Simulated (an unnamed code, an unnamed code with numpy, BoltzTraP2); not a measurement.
## BAs: Seebeck coefficient, 600 K against p-type doping, fitted and tested on a withheld row

System: BAs, 1 B and 1 As in the cell, space group F-43m. Cell as run: a = 3.401, b = 3.401, c = 3.401 Å, angles 60.0, 60.0, 60.0°, 2 atoms. From the study “Band extrema and thermoelectric coefficients of BAs”.

Method: DFT PBE, scalar-relativistic, plane waves, PAW (unnamed code). Settings shared by all rows: cutoff 420 eV. The valence top is 3-fold degenerate, so holes have several branches whose masses depend on direction. Spin–orbit coupling, left out here, would split a branch off, which lowers the hole density of states and the p-type Seebeck coefficient. Semilocal functionals usually give gaps that are too small, and light masses that are too light along with them. Spin–orbit coupling is left out, which can shift and split bands of the heavier elements.

Boltzmann transport in rigid bands with a constant relaxation time, without phonon drag. Mean of the diagonal.

The table, with one value held back:

```
p-type doping (cm⁻³)  Seebeck coefficient, 600 K (μV/K)
            1.000e17                              790.0
            1.000e18                                  ?
            3.000e18                              497.3
            1.000e19                              394.2
            3.000e19                              301.2
            1.000e20                              202.4
            3.000e20                              120.8
            1.000e21                               60.8
```

**Question.** What Seebeck coefficient, 600 K should the row at p-type doping = 1.000e18 cm⁻³ hold? Fit a suitable law to the other rows.

**Law.** For a non-degenerate semiconductor the Seebeck coefficient moves by (k/e) ln 10 = 198 μV/K for each decade of carriers, a straight line in log10 n. Only rows with |S| over 200 μV/K (a picked bound, near the onset of degeneracy) and past any maximum of |S| are used. In symbols, S = c0 + c1 log10 n, with Seebeck coefficient, 600 K in μV/K.

**Fit.** Least squares on 5 rows: the means are 18.7908 for log10 n and 437.02 for the value; the sums about the means are Sxx = 5.28223 and Sxy = -1036.89. So c1 = Sxy/Sxx = -196.298 and c0 = 437.02 − c1 × 18.7908 = 4125.62.

```
p-type doping (cm⁻³)  log10 n  computed     fit  computed − fit
            1.000e17       17     790.0  788.55            1.45
            3.000e18   18.477     497.3  498.62           -1.32
            1.000e19       19     394.2  395.96           -1.76
            3.000e19   19.477     301.2  302.32           -1.12
            1.000e20       20     202.4  199.66            2.74
```

The slope is -196 μV/K a decade, 99 % of the non-degenerate 198.

**Prediction.** At p-type doping = 1.000e18 cm⁻³, log10 n = 18, so the law predicts 592.26 μV/K. The computed value is 591.8 μV/K, 0.46 below the prediction (0.1 % of it). The row lies between fitted rows, so this is an interpolation. The miss is smaller than the rms residual of the fit, 1.77.

Wall times in the study that this comes from, which may hold more runs than are used here (unnamed code, PBE, BAs, 2 atoms, cutoff 420 eV), all on 2 threads of AMD EPYC 9R45 (Zen 5), shared host:

| run | k-mesh | dense mesh | runs | wall time |
| --- | --- | --- | --- | --- |
| SCF | 6×6×6 | – | 1 | 0.22 s |
| cell relaxation | 10×10×10 | – | 2 | 1.6 to 1.8 s each |
| SCF, dense-mesh levels and bands, from a saved state | 10×10×10 | 24×24×24 | 1 | 2.2 s |
| SCF and states at listed k-points, from a saved state | 10×10×10 | – | 3 | 0.54 to 0.83 s each |

[Launcher and loader lines and one remark on files are left out of these logs.]

[Logs are printed without paths, hosts, clocks, repeated set-up lines and the standing remarks that a program may print on its own settings, such as how far it seeks lower states.]

[Hosts, paths, dates, database ids (printed as entryN), source tags and the programs' standing remarks are cut or masked in the printed files.]
